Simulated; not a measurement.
# Phonons of TiNi (Pm-3m) against volume

Wanted: mode Grüneisen parameters of TiNi (Pm-3m).

Calculated with an electronic-structure code; DFT PBEsol, scalar-relativistic, plane waves, PAW.

**1. The starting structure**

The structure is cubic, space group Pm-3m (No. 221). The conventional cell has a = 2.970 Å, b = 2.970 Å, c = 2.970 Å, α = 90.00°, β = 90.00°, γ = 90.00°. Nearest to Ti lie 8 Ni at 2.57 Å. Ni has 8 Ti at 2.57 Å nearest. Farther neighbours are not listed.

**2. Phonons on a q mesh**

The cell comes from relaxations at this level that are not shown. Stability and thermal properties need the whole zone. Linear response on a 4×4×4 q mesh gives force constants as far as a supercell of that size would.

Input file input.yaml:

```yaml
crystal:
  lattice:
    - [2.9696097514, 0.0, 0.0]
    - [0.0, 2.9696097514, 0.0]
    - [0.0, 0.0, 2.9696097514]
  atoms:
    - { symbol: Ti, position: [0.5, 0.5, 0.5] }
    - { symbol: Ni, position: [0.0, 0.0, 0.0] }
kpoints:
  mp_grid: { grid: [12, 12, 12] }
hamiltonian:
  xc: pbesol
scf:
  occupations: { method: methfessel_paxton, width: 0.15 }
output:
  eigenvalues: true
phonons:
  method: dfpt
  qmesh: [4, 4, 4]
  temperatures: { t_max: 1000, t_step: 50 }
  qpath:
    path:
      - [[0.0, 0.0, 0.0], [0.0, 0.5, 0.0], [0.5, 0.5, 0.0], [0.0, 0.0, 0.0], [0.5, 0.5, 0.5], [0.0, 0.5, 0.0]]
      - [[0.5, 0.5, 0.5], [0.5, 0.5, 0.0]]
    npoints: 10
```

On the command line:

```console
$ dft run input.yaml --threads 4 --pin off --max-ram 7168MiB --backend cpu --events-out ev --progress --plain --runs-dir out
```

Numbers of over 12 decimals in the logs are rounded to 6 here.

The program printed:

```text
Engine: dft, aarch64-unknown-linux-gnu
Pseudopotentials: kind: paw
Pseudopotential: Ti, paw, valence charge 12, recommended cutoff 420 eV (normal), Ti.paw
Pseudopotential: Ni, paw, valence charge 18, recommended cutoff 420 eV (normal), Ni.paw
Functional definition: PBEsol
  exchange = pbesol_x
  correlation = pbesol_c
Crystal: 2 atoms, lattice volume = 26.188 Å³
Basis set: ecut = 420 eV, 485 PW (Γ), exchange–correlation on 40×40×40 points (8 copies of the dense FFT grid, shifted against one another)
Bands: 19, of which v1, the nominal top of the filled ones, is band 15 counted from 1 (14 counted from 0)
Symmetry: 48 space group operations
k-points: 84 of 1728
Non-local potential: Ti, projectors of the file, l = 0: 3, l = 1: 2, l = 2: 3, l = 3: 1
Non-local potential: Ni, projectors of the file, l = 0: 3, l = 1: 2, l = 2: 3, l = 3: 1
PAW form: soft (Blöchl's): semilocal exchange-correlation on the pseudo side does not see the compensation charge
PAW frozen core: Ti, regenerated for the run's functional, and the local potential with it (the file was generated under x = pbe(κ = 0.804, μ = 0.219515), c = pbe(β = 0.066725))
PAW frozen core: Ni, regenerated for the run's functional, and the local potential with it (the file was generated under x = pbe(κ = 0.804, μ = 0.219515), c = pbe(β = 0.066725))
PAW one-centre angular grid: Ti, 590 points (default); XC on 64 Gauss nodes
PAW one-centre angular grid: Ni, 590 points (default); XC on 64 Gauss nodes
Initial density: superposition of atomic densities (neutral atoms: chi_scale 0, normalization atom), corrected by the library's trained network
Initial wavefunctions: pseudopotential atomic-orbital guess
Functional: x = pbesol(κ = 0.804, μ = 0.123457), c = pbesol(β = 0.046)
SCF iter   1: F=—  HF=-8279.616040 eV  |F-HF|=—  |Δ(HF+E_count)|=         —  Δρ=2.95e-2  dr2=1.51e-1  ethr=1.77e-3  ⟨swp⟩=4.1  Hψ=5869  notcnv=0
preconditioner: auto → none  [metal: Δε(μ)=0.014 eV  Ē_g=4.147 eV  σ=0.150 eV  W_gap=0.08  n_scr=6 (ndim 8)  ℏωp=27.2 eV  f_vac=0.000  D(μ)=3.31/eV (n_scr^D=56)  sad-step TF]
SCF iter   2: F=—  HF=-8279.602520 eV  |F-HF|=—  |Δ(HF+E_count)|=   1.35e-2  S|Δr|=    0.00e0  Δρ=9.01e-3  dr2=1.67e-2  ethr=5.04e-4  ⟨swp⟩=2.0  Hψ=2534  notcnv=0
SCF iter   3: F=—  HF=-8279.600988 eV  |F-HF|=—  |Δ(HF+E_count)|=   1.53e-3  S|Δr|=    0.00e0  Δρ=1.82e-3  dr2=6.65e-4  ethr=5.56e-5  ⟨swp⟩=1.0  Hψ=1597  notcnv=0
SCF iter   4: F=—  HF=-8279.600934 eV  |F-HF|=—  |Δ(HF+E_count)|=   5.45e-5  S|Δr|=    0.00e0  Δρ=1.82e-4  dr2=2.55e-6  ethr=2.22e-6  ⟨swp⟩=1.6  Hψ=1806  notcnv=0
SCF iter   5: F=—  HF=-8279.600941 eV  |F-HF|=—  |Δ(HF+E_count)|=   7.66e-6  S|Δr|=    0.00e0  Δρ=2.77e-5  dr2=9.54e-8  ethr=8.49e-9  ⟨swp⟩=2.1  Hψ=2869  notcnv=0
SCF iter   6: F=—  HF=-8279.600941 eV  |F-HF|=—  |Δ(HF+E_count)|=   1.75e-8  S|Δr|=    0.00e0  Δρ=1.13e-5  dr2=2.10e-8  ethr=3.18e-10  ⟨swp⟩=2.0  Hψ=2849  notcnv=0
SCF iter   7: F=—  HF=-8279.600941 eV  |F-HF|=—  |Δ(HF+E_count)|=   4.04e-9  S|Δr|=    0.00e0  Δρ=7.52e-7  dr2=1.26e-10  ethr=7.01e-11  ⟨swp⟩=2.0  Hψ=2128  notcnv=0
SCF iter   8: F=-8279.600941 eV  HF=-8279.600941 eV  |F-HF|=1.82e-12  |Δ(HF+E_count)|=  7.28e-12  S|Δr|=    0.00e0  Δρ=9.71e-8  dr2=1.89e-12  ethr=1.00e-12  ⟨swp⟩=5.4  Hψ=7049  notcnv=0
SCF 1 converged in 8 iterations: F = -8279.600941 eV  dr2 = 1.89e-12
  greatest PAW one-centre occupation: 1.001 electrons in one spin orbital (limit 2), on the Ni atom at site 1 (counted from 0), in its partial waves of l = 1
Initial density: read from a saved state, or passed on in memory by an earlier SCF of this step, an earlier step, the calling program or the single point that the run made first
iter 1 solved again at ethr=1.20e-9 eV; its pass at ethr=3.10e-3 eV (dr2=3.61e-7 eV) is discarded
SCF iter   1: F=—  HF=-8279.600941 eV  |F-HF|=—  |Δ(HF+E_count)|=         —  Δρ=3.76e-7  dr2=3.14e-11  ethr=1.20e-9  ⟨swp⟩=4.1  Hψ=12170  notcnv=0
preconditioner: auto → none  [metal: Δε(μ)=0.011 eV  Ē_g=4.170 eV  σ=0.150 eV  W_gap=0.06  n_scr=6 (ndim 8)  ℏωp=27.2 eV  f_vac=0.000  D(μ)=3.47/eV (n_scr^D=56)]
SCF iter   2: F=—  HF=-8279.600941 eV  |F-HF|=—  |Δ(HF+E_count)|=   2.80e-8  S|Δr|=    0.00e0  Δρ=3.67e-7  dr2=2.69e-11  ethr=1.00e-12  ⟨swp⟩=2.5  Hψ=2735  notcnv=0
SCF iter   3: F=-8279.600941 eV  HF=-8279.600941 eV  |F-HF|=1.27e-11  |Δ(HF+E_count)|=    0.00e0  S|Δr|=    0.00e0  Δρ=2.12e-7  dr2=9.86e-12  ethr=1.00e-12  ⟨swp⟩=1.8  Hψ=3874  notcnv=0
SCF 2 converged in 3 iterations: F = -8279.600941 eV  dr2 = 9.86e-12
phonons: the bands overlap, so this run is a metal and interpolates without the dipole-dipole term. If the crystal is really an insulator or semiconductor, its LO-TO splitting is missing
NSCF: frozen V_eff on 84 k-points
NSCF: frozen V_eff on 196 k-points
DFPT response loops at q = (0, 0, 0) (fractional): preconditioner auto → Kerker (q_TF=auto, 2.791 Å⁻¹) (partly filled bands, converged f_vac=0.000); β = 1.00, the filter's whole step (`scf.mixing.beta` (0.50) is not read by the response loops under this deck's `scf.mixing.preconditioner`; to damp them name `kerker` or `kerker_dos`, under which they read `scf.mixing.beta`, and type it under 1.00, their step now; both keys bind the ground state too); Broyden in place of MSR1
NSCF: frozen V_eff on 1176 k-points
DFPT response loops at q = (0, 0, 0.25) (fractional): mixed as the last ones told, above
NSCF: frozen V_eff on 686 k-points
DFPT response loops at q = (0, 0, -0.5) (fractional): mixed as the last ones told, above
NSCF: frozen V_eff on 2016 k-points
DFPT response loops at q = (0, 0.25, 0.25) (fractional): mixed as the last ones told, above
NSCF: frozen V_eff on 1176 k-points
DFPT response loops at q = (0, 0.25, -0.5) (fractional): mixed as the last ones told, above
NSCF: frozen V_eff on 686 k-points
DFPT response loops at q = (0, -0.5, -0.5) (fractional): mixed as the last ones told, above
NSCF: frozen V_eff on 1872 k-points
DFPT response loops at q = (0.25, 0.25, 0.25) (fractional): mixed as the last ones told, above
NSCF: frozen V_eff on 2016 k-points
DFPT response loops at q = (0.25, 0.25, -0.5) (fractional): mixed as the last ones told, above
NSCF: frozen V_eff on 1176 k-points
DFPT response loops at q = (0.25, -0.5, -0.5) (fractional): mixed as the last ones told, above
NSCF: frozen V_eff on 392 k-points
DFPT response loops at q = (-0.5, -0.5, -0.5) (fractional): mixed as the last ones told, above
SCF converged after 8 iterations
Stability not checked: this state was not tested for a lower state beside it, because cold or Methfessel-Paxton smearing, or corrected tetrahedra, fill the levels in a way that the test cannot read (fill_not_monotonic; see scf.lower_state_search)
Free energy (F): -8279.600941 eV
Harris-Foulkes:  -8279.600941 eV  (|F-HF|=1.82e-12)
Internal energy: -8279.596574 eV  (E = F + TS)
E sigma→0 (E₀):  -8279.599850 eV
Entropy (-TS):   -0.004367 eV (-2.184 meV/atom)
Fermi energy:    16.723694 eV
--- Per-component energies (eV) ---
  E_band       = -437.681260
  E_kinetic    = 557.321316
  E_local      = -4530.926704  (includes V_loc(G=0)·N_el)
  E_nonlocal   = 642.820910
  E_hartree    = 1908.563986
  E_xc         = -182.564775
  E_vxc        = -232.674105  (∫ρ·V_xc dr)
  E_paw        = -2615.826451  (= ΣΔE_a)
  E_vpaw       = -691.351294  (= ΣTr[D̂ρ^β])
  E_aug_tail   = 0.000554  (compensation charges beyond the density's cutoff)
  E_ewald      = -4059.322083
  E_core_change = 0.336673  (= ΣΔE_core)
  E_smearing   = -0.004367  (= −TS)
  E_closure    = 0.000000  (closes the sum)
  Σ components = -8279.600941   (vs F -8279.600941, Δ=0.00e0)
--- Band table (eV; the first three rows and the last of 84) ---
  k-point 0: bands = [... 11 lower, 14.6610, 14.6610, 14.6610, 17.1747, 17.1747, 19.4041, 19.4041, 19.4041]
  k-point 1: bands = [... 11 lower, 14.6512, 14.6512, 14.6806, 17.1149, 17.1981, 19.2135, 19.2135, 19.3804]
  k-point 2: bands = [... 11 lower, 14.6261, 14.6261, 14.7353, 16.9412, 17.2369, 18.7561, 18.7561, 19.3144]
  k-point 83: bands = [... 11 lower, 14.4703, 14.4703, 14.4703, 15.4177, 15.4177, 19.9565, 19.9565, 22.9456]
--- Phonons (Γ-DFPT): 2 representative perturbations + reference (Σ response iterations 7) ---
  ASR residual: 9.372e-5 → 0.000e0 eV/Å²; symmetrization residual: 4.774e-6 eV/Å²
  ASR residual per site (eV/Å²): 3.13e-5 9.37e-5
  Γ frequencies (cm⁻¹): 0.00 0.00 0.00 214.90 214.90 214.90
--- Phonons (arbitrary-q DFPT): 10 irreducible q on the 4×4×4 mesh ---
  q = [0.0000, 0.0000, 0.0000] (star 1, of the zone-centre solve; hermiticity 2.13e-6, symmetrization 3.12e-12): 0.00 0.00 0.00 214.90 214.90 214.90
  q = [0.0000, 0.0000, 0.2500] (star 6, 4 solved perturbations in 1848 linear systems a pass and spin channel, the states on 588 of 1728 k-point pairs; hermiticity 2.35e-6, symmetrization 8.89e-13): 67.75 67.75 105.37 199.41 199.41 213.18
  q = [0.0000, 0.0000, -0.5000] (star 3, 4 solved perturbations in 1078 linear systems a pass and spin channel, the states on 343 of 1728 k-point pairs; hermiticity 1.13e-6, symmetrization 5.64e-7): 93.44 132.76 132.76 164.11 164.11 289.77
  q = [0.0000, 0.2500, 0.2500] (star 12, 4 solved perturbations in 3108 linear systems a pass and spin channel, the states on 1008 of 1728 k-point pairs; hermiticity 1.11e-6, symmetrization 5.74e-13): -31.94 80.80 94.02 181.02 212.84 221.05
  q = [0.0000, 0.2500, -0.5000] (star 12, 6 solved perturbations on 588 of 1728 k-point pairs; hermiticity 7.80e-7, symmetrization 2.60e-7): -55.82 59.13 124.57 156.52 220.98 281.63
  q = [0.0000, -0.5000, -0.5000] (star 3, 4 solved perturbations in 1078 linear systems a pass and spin channel, the states on 343 of 1728 k-point pairs; hermiticity 9.81e-8, symmetrization 8.17e-12): -93.07 -93.07 110.27 151.28 268.69 268.69
  q = [0.2500, 0.2500, 0.2500] (star 8, 2 solved perturbations on 936 of 1728 k-point pairs; hermiticity 1.46e-6, symmetrization 1.75e-12): -59.82 53.41 53.41 211.52 211.52 217.50
  q = [0.2500, 0.2500, -0.5000] (star 12, 4 solved perturbations in 3108 linear systems a pass and spin channel, the states on 1008 of 1728 k-point pairs; hermiticity 8.10e-7, symmetrization 9.60e-8): -76.85 50.85 106.09 193.59 210.45 273.56
  q = [0.2500, -0.5000, -0.5000] (star 6, 4 solved perturbations in 1848 linear systems a pass and spin channel, the states on 588 of 1728 k-point pairs; hermiticity 1.11e-6, symmetrization 6.08e-8): -39.37 -39.37 94.89 182.80 266.81 266.81
  q = [-0.5000, -0.5000, -0.5000] (star 1, 2 solved perturbations on 196 of 1728 k-point pairs; hermiticity 3.77e-9, symmetrization 1.89e-9): 54.19 54.19 54.19 262.31 262.31 262.31
  sum rule: each row above includes the acoustic sum rule's correction from the zone centre's row sums; it moved no ω² by more than (0.66 cm⁻¹)²
  mesh force constants: q→R imaginary residual 2.25e-18; ASR residual 9.372e-5 → 0.000e0 eV/Å²; symmetrization residual 5.329e-15 eV/Å²
  interpolated dispersion: 62 rows × 6 modes
  density of states and harmonic sums: on the 24×24×24 q-mesh, interpolated from the force constants of a 4×4×4 supercell (no non-analytic term)
  largest difference from the sums on the solved wave vectors: F 2.64e-2 eV, S 2.86e-5 and C_V 3.86e-6 eV/K
  zero-point energy: 0.050545 eV/cell   skipped modes (ω ≤ 0): 438, of them read as no rigid motion or as one in doubt: 435 (9.897e-1 modes/cell left out, lowest -93.07 cm⁻¹)   left out of the sums: 1.65e-1 of the cell's modes: C_V's classical limit lies that fraction below 3 k_B per atom; for a crystal, a wire or a layer, F and S can be off by more, and a phonons.interpolated_qmesh denser along its periods is the remedy for the sampling
```

The job ended after 3.5 min (4 threads of Arm Neoverse V2, shared host; peak memory 1.6 GiB; 13 min of CPU time).

The column dr2 measures how far the density is from self-consistency, as an energy; F and HF (Harris–Foulkes) agree once it is small.

This run has no spin polarisation, although Ni can carry a moment.

This step gave:

| Property | Result |
| --- | --- |
| volume per atom | 13.09 Å³ |
| gap on the k-mesh | 0 eV |
| sum-rule residual before enforcement | 9.37e-5 eV/Å² |
| lowest frequency on the path | -93.07 cm⁻¹ |
| point group | m-3m |
| highest frequency on the path or at a solved wavevector | 289.8 cm⁻¹ |
| highest optical mode at the zone centre (no LO-TO term) | 214.9 cm⁻¹ |
| lowest optical zone-centre mode | 214.9 cm⁻¹ |
| lowest mode on the q mesh (acoustic modes at Γ apart) | -93.07 cm⁻¹ |

Frequencies (cm⁻¹) solved at each irreducible wavevector; negative means imaginary. Frequencies by wavevector, by row:

| q in reciprocal lattice units | star | mode 1 | mode 2 | mode 3 | mode 4 | mode 5 | mode 6 |
| --- | --- | --- | --- | --- | --- | --- | --- |
| 0 0 0 | 1 | 0 | 0 | 0 | 214.9 | 214.9 | 214.9 |
| 0 0 0.25 | 6 | 67.8 | 67.8 | 105.4 | 199.4 | 199.4 | 213.2 |
| 0 0 -0.5 | 3 | 93.4 | 132.8 | 132.8 | 164.1 | 164.1 | 289.8 |
| 0 0.25 0.25 | 12 | -31.9 | 80.8 | 94 | 181 | 212.8 | 221.1 |
| 0 0.25 -0.5 | 12 | -55.8 | 59.1 | 124.6 | 156.5 | 221 | 281.6 |
| 0 -0.5 -0.5 | 3 | -93.1 | -93.1 | 110.3 | 151.3 | 268.7 | 268.7 |
| 0.25 0.25 0.25 | 8 | -59.8 | 53.4 | 53.4 | 211.5 | 211.5 | 217.5 |
| 0.25 0.25 -0.5 | 12 | -76.8 | 50.9 | 106.1 | 193.6 | 210.4 | 273.6 |
| 0.25 -0.5 -0.5 | 6 | -39.4 | -39.4 | 94.9 | 182.8 | 266.8 | 266.8 |
| -0.5 -0.5 -0.5 | 1 | 54.2 | 54.2 | 54.2 | 262.3 | 262.3 | 262.3 |

Symmetry leaves 10 wavevectors to solve. The lowest mode among them, the acoustic zeros apart, lies at q = (0, -0.5, -0.5) and is imaginary, 93.1i cm⁻¹, so the energy falls along it.

**3. Relaxing at another volume, volume ratio 0.97**

The volume is scaled by 0.97 and held; symmetry leaves nothing to relax, so this is a single point. The modes can then be followed against volume.

input.yaml, the sections that differ from step 2:

```yaml
crystal:
  lattice:
    - [2.9396116423, 0.0, 0.0]
    - [0.0, 2.9396116423, 0.0]
    - [0.0, 0.0, 2.9396116423]
  atoms:
    - { symbol: Ti, position: [0.5, 0.5, 0.5] }
    - { symbol: Ni, position: [0.0, 0.0, 0.0] }
output:
  forces: true
  stress: true
  eigenvalues: true
# kpoints, hamiltonian, scf: as in step 2
# phonons: removed
```

The program printed:

```text
[...]
Crystal: 2 atoms, lattice volume = 25.402 Å³
Basis set: ecut = 420 eV, 485 PW (Γ), exchange–correlation on 40×40×40 points (8 copies of the dense FFT grid, shifted against one another)
Bands: 19, of which v1, the nominal top of the filled ones, is band 15 counted from 1 (14 counted from 0)
Symmetry: 48 space group operations
[...]
k-points: 84 of 1728
[...]
--- Band table (eV; the first three rows and the last of 84) ---
  k-point 0: bands = [... 11 lower, 15.2013, 15.2013, 15.2013, 17.8108, 17.8108, 20.1364, 20.1364, 20.1364]
  k-point 1: bands = [... 11 lower, 15.1912, 15.1912, 15.2217, 17.7477, 17.8359, 19.9358, 19.9358, 20.1113]
  k-point 2: bands = [... 11 lower, 15.1656, 15.1656, 15.2787, 17.5644, 17.8790, 19.4555, 19.4555, 20.0418]
  k-point 83: bands = [... 11 lower, 14.9918, 14.9918, 14.9918, 15.9920, 15.9920, 20.7132, 20.7132, 23.7847]
[key lines of the parts left out:]
SCF converged after 6 iterations
Free energy (F): -8279.587375 eV
Fermi energy:    17.347258 eV
P = ⅓ Tr σ = 5.6887 GPa (56.887 kbar)
```

It took 0.71 s on 4 threads; peak memory 0.33 GiB; 2.1 s of CPU time.

Numbers from this step:

* pressure: 5.689 GPa
* volume per atom: 12.70 Å³

The run ends at a pressure of 5.69 GPa.

**4. Phonons at the other volume, volume ratio 0.97**

The phonons are repeated at this volume on the same k and q meshes.

input.yaml, the sections that differ from step 3:

```yaml
output:
  eigenvalues: true
phonons:
  method: dfpt
  qmesh: [4, 4, 4]
  temperatures: { t_max: 1000, t_step: 50 }
  qpath:
    path:
      - [[0.0, 0.0, 0.0], [0.0, 0.5, 0.0], [0.5, 0.5, 0.0], [0.0, 0.0, 0.0], [0.5, 0.5, 0.5], [0.0, 0.5, 0.0]]
      - [[0.5, 0.5, 0.5], [0.5, 0.5, 0.0]]
    npoints: 10
# crystal, kpoints, hamiltonian, scf: as in step 3
```

The program printed:

```text
[...]
Crystal: 2 atoms, lattice volume = 25.402 Å³
Basis set: ecut = 420 eV, 485 PW (Γ), exchange–correlation on 40×40×40 points (8 copies of the dense FFT grid, shifted against one another)
Bands: 19, of which v1, the nominal top of the filled ones, is band 15 counted from 1 (14 counted from 0)
Symmetry: 48 space group operations
k-points: 84 of 1728
[...]
SCF iter   1: F=—  HF=-8279.602877 eV  |F-HF|=—  |Δ(HF+E_count)|=         —  Δρ=3.02e-2  dr2=1.52e-1  ethr=1.77e-3  ⟨swp⟩=4.1  Hψ=5868  notcnv=0
[...]
SCF iter   8: F=-8279.587375 eV  HF=-8279.587375 eV  |F-HF|=1.82e-12  |Δ(HF+E_count)|=  3.27e-11  S|Δr|=    0.00e0  Δρ=1.12e-7  dr2=2.59e-12  ethr=1.00e-12  ⟨swp⟩=5.6  Hψ=7250  notcnv=0
SCF 1 converged in 8 iterations: F = -8279.587375 eV  dr2 = 2.59e-12
[...]
SCF iter   4: F=-8279.587375 eV  HF=-8279.587375 eV  |F-HF|=5.46e-12  |Δ(HF+E_count)|=    0.00e0  S|Δr|=    0.00e0  Δρ=1.32e-7  dr2=3.64e-12  ethr=1.00e-12  ⟨swp⟩=2.0  Hψ=3097  notcnv=0
SCF 2 converged in 4 iterations: F = -8279.587375 eV  dr2 = 3.64e-12
[...]
NSCF: frozen V_eff on 84 k-points
[...]
SCF converged after 8 iterations
[...]
Free energy (F): -8279.587375 eV
[...]
Internal energy: -8279.583605 eV  (E = F + TS)
E sigma→0 (E₀):  -8279.586433 eV
Entropy (-TS):   -0.003770 eV (-1.885 meV/atom)
Fermi energy:    17.347157 eV
[...]
--- Band table (eV; the first three rows and the last of 84) ---
  k-point 0: bands = [... 11 lower, 15.2012, 15.2012, 15.2012, 17.8107, 17.8107, 20.1362, 20.1362, 20.1362]
  k-point 1: bands = [... 11 lower, 15.1911, 15.1911, 15.2216, 17.7476, 17.8357, 19.9356, 19.9356, 20.1112]
  k-point 2: bands = [... 11 lower, 15.1654, 15.1654, 15.2786, 17.5643, 17.8789, 19.4554, 19.4554, 20.0416]
  k-point 83: bands = [... 11 lower, 14.9918, 14.9918, 14.9918, 15.9918, 15.9918, 20.7131, 20.7131, 23.7847]
[...]
ASR residual: 8.801e-5 → 0.000e0 eV/Å²; symmetrization residual: 2.048e-6 eV/Å²
  ASR residual per site (eV/Å²): 1.47e-5 8.80e-5
  Γ frequencies (cm⁻¹): 0.00 0.00 0.00 230.54 230.54 230.54
--- Phonons (arbitrary-q DFPT): 10 irreducible q on the 4×4×4 mesh ---
[...]
interpolated dispersion: 62 rows × 6 modes
[...]
```

Elapsed: 3.5 min, on 4 threads; peak memory 1.6 GiB.

Numbers from this step:

```
sum-rule residual before enforcement                    : 8.80e-5 eV/Å²
lowest frequency on the path                            : -92.64 cm⁻¹
highest frequency on the path or at a solved wavevector : 303.8 cm⁻¹
highest optical mode at the zone centre (no LO-TO term) : 230.5 cm⁻¹
lowest optical zone-centre mode                         : 230.5 cm⁻¹
lowest mode on the q mesh (acoustic modes at Γ apart)   : -92.64 cm⁻¹
```

Frequencies (cm⁻¹) solved at each irreducible wavevector; negative means imaginary. Frequencies by wavevector, by row:

| q in reciprocal lattice units | star | mode 1 | mode 2 | mode 3 | mode 4 | mode 5 | mode 6 |
| --- | --- | --- | --- | --- | --- | --- | --- |
| 0 0 0 | 1 | 0 | 0 | 0 | 230.5 | 230.5 | 230.5 |
| 0 0 0.25 | 6 | 71.8 | 71.8 | 113.8 | 213.3 | 213.3 | 227.4 |
| 0 0 -0.5 | 3 | 105.6 | 143.1 | 143.1 | 173 | 173 | 303.8 |
| 0 0.25 0.25 | 12 | -34.6 | 92 | 100.2 | 194 | 224.8 | 238.7 |
| 0 0.25 -0.5 | 12 | -54.4 | 67.9 | 135.7 | 166 | 236.8 | 297.7 |
| 0 -0.5 -0.5 | 3 | -92.6 | -92.6 | 122.6 | 161.4 | 286.5 | 286.5 |
| 0.25 0.25 0.25 | 8 | -60.1 | 59.4 | 59.4 | 226.9 | 226.9 | 231.2 |
| 0.25 0.25 -0.5 | 12 | -74.1 | 61.8 | 119.7 | 204.5 | 226.6 | 289.4 |
| 0.25 -0.5 -0.5 | 6 | 3.4 | 3.4 | 109.4 | 194.1 | 282.9 | 282.9 |
| -0.5 -0.5 -0.5 | 1 | 75.4 | 75.4 | 75.4 | 275.7 | 275.7 | 275.7 |

The highest optical mode at the zone centre (no LO-TO term) is 230.5 cm⁻¹, +15.6 cm⁻¹ against the base run.

(Continued in part 2 of 2.)

[Logs are printed without paths, hosts, clocks, repeated set-up lines and the standing remarks that a program may print on its own settings, such as how far it seeks lower states.]

[Hosts, paths, dates, database ids (printed as entryN), source tags and the programs' standing remarks are cut or masked in the printed files.]
